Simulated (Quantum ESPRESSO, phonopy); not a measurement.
# InP: optical frequency at Gamma without the LO-TO term against V/V0, fitted and tested on a withheld row

The database entry behind the starting cell differs from later determinations by our own check (0.1 to 0.3 % short, probably kX units), so it need not match the best structure at ambient conditions.

System: InP, 1 In and 1 P in the cell, space group F-43m. Cell as run: a = 4.202, b = 4.202, c = 4.202 Å, angles 60.0, 60.0, 60.0°, 2 atoms. From the study “InP (F-43m): a volume series of phonon spectra”.

Method: DFT PBE, scalar-relativistic, plane waves, GBRV ultrasoft pseudopotentials (Quantum ESPRESSO 7.5). Settings shared by all rows: cutoff 40 Ry. The q-mesh is coarse, and the expansion can converge slowly with it. Between 300 and 850 K the bulk modulus falls by 24 % and the Grüneisen parameter grows; in this range the quasi-harmonic approximation, which lacks anharmonicity at fixed volume, tends to overshoot. The printed pressures lie 0.54 GPa below −dE/dV of the same runs on average, in a series that spans 4.6 GPa: energy and stress disagree, as they do when the basis is incomplete, so the pressures are not converged.

Results; the value marked ? is withheld:

```csv
V/V0,optical frequency at Gamma without the LO-TO term (cm⁻¹)
0.97,298.16
0.985,292.07
1,286.33
1.015,280.77
1.03,275.36
1.05,?
```

**Question.** Fit the rows given and predict the optical frequency at Gamma without the LO-TO term at V/V0 = 1.05.

**Law.** A mode with a constant Grüneisen parameter γ obeys ln ω = const − γ ln V, a straight line in u = ln(V/1.015). In symbols, ln ω = c0 + c1 u, with optical frequency at Gamma without the LO-TO term in cm⁻¹.

**Fit.** Least squares on 5 rows: the means are -0.0151138 for u and 5.65746 for ln ω; the sums about the means are Sxx = 0.00225132 and Sxy = -0.00297856. So c1 = Sxy/Sxx = -1.323 and c0 = 5.65746 − c1 × (-0.0151138) = 5.63746.

```csv
V/V0,u,ln ω,computed,fit,computed − fit
0.97,-0.045348,5.6976,298.16,298.108,0.052
0.985,-0.030002,5.6770,292.07,292.116,-0.046
1,-0.014889,5.6571,286.33,286.334,-0.004
1.015,0,5.6375,280.77,280.749,0.021
1.03,0.01467,5.6181,275.36,275.352,0.008
```

The slope gives γ = −c1 = 1.32: the frequency falls as the cell expands.

**Prediction.** At V/V0 = 1.05, u = 0.033902, the fit gives ln ω = 5.5926, so the law predicts 268.435 cm⁻¹. The computed value is 268.29 cm⁻¹, 0.145 below the prediction (0.1 % of it). The row lies beyond the fitted rows, so this is an extrapolation.

Wall times in the study that this comes from, which may hold more runs than are used here (PBE, InP, cutoff 40 Ry), on shared hosts:

| program | run | atoms | k-mesh | supercell | hardware | runs | wall time |
| --- | --- | --- | --- | --- | --- | --- | --- |
| Quantum ESPRESSO's pw.x | SCF | 2 | 6×6×6 | – | 4 MPI ranks of AMD EPYC 7R43 (Zen 3) | 1 | 5.1 s |
| Quantum ESPRESSO's pw.x | cell relaxation | 2 | 8×8×8 | – | 4 MPI ranks of AMD EPYC 7R43 (Zen 3) | 1 | 29 s |
| Quantum ESPRESSO's pw.x | SCF | 2 | 8×8×8 | – | 4 MPI ranks of AMD EPYC 7R43 (Zen 3) | 6 | 5.4 to 8.5 s each |
| Quantum ESPRESSO's ph.x | phonons by linear response | 2 | 8×8×8 | – | 4 MPI ranks of AMD EPYC 7R43 (Zen 3) | 6 | 57 to 86 s each |
| Quantum ESPRESSO's pw.x | SCF | 16 in the unit cell | 4×4×4 | 2×2×2 | 2 MPI ranks of AMD EPYC 7R43 (Zen 3) | 5 | 7.1 to 9.3 min each |
| Quantum ESPRESSO's pw.x | SCF | 16 in the unit cell | 3×3×3 | 2×2×2 | 2 MPI ranks of AMD EPYC 7R43 (Zen 3) | 1 | 3.6 min |
| Quantum ESPRESSO's pw.x | SCF | 16 in the unit cell | 5×5×5 | 2×2×2 | 2 MPI ranks of AMD EPYC 7R43 (Zen 3) | 1 | 19 min |

Each time is that of one step. Some steps read the files of earlier runs, which need not all be listed here.

[Logs are printed without paths, hosts, clocks, repeated set-up lines and the standing remarks that a program may print on its own settings, such as how far it seeks lower states.]

[Hosts, paths, dates, database ids (printed as entryN), source tags and the programs' standing remarks are cut or masked in the printed files.]

[A step with changed settings may run another functional than the one named; its input shows which.]
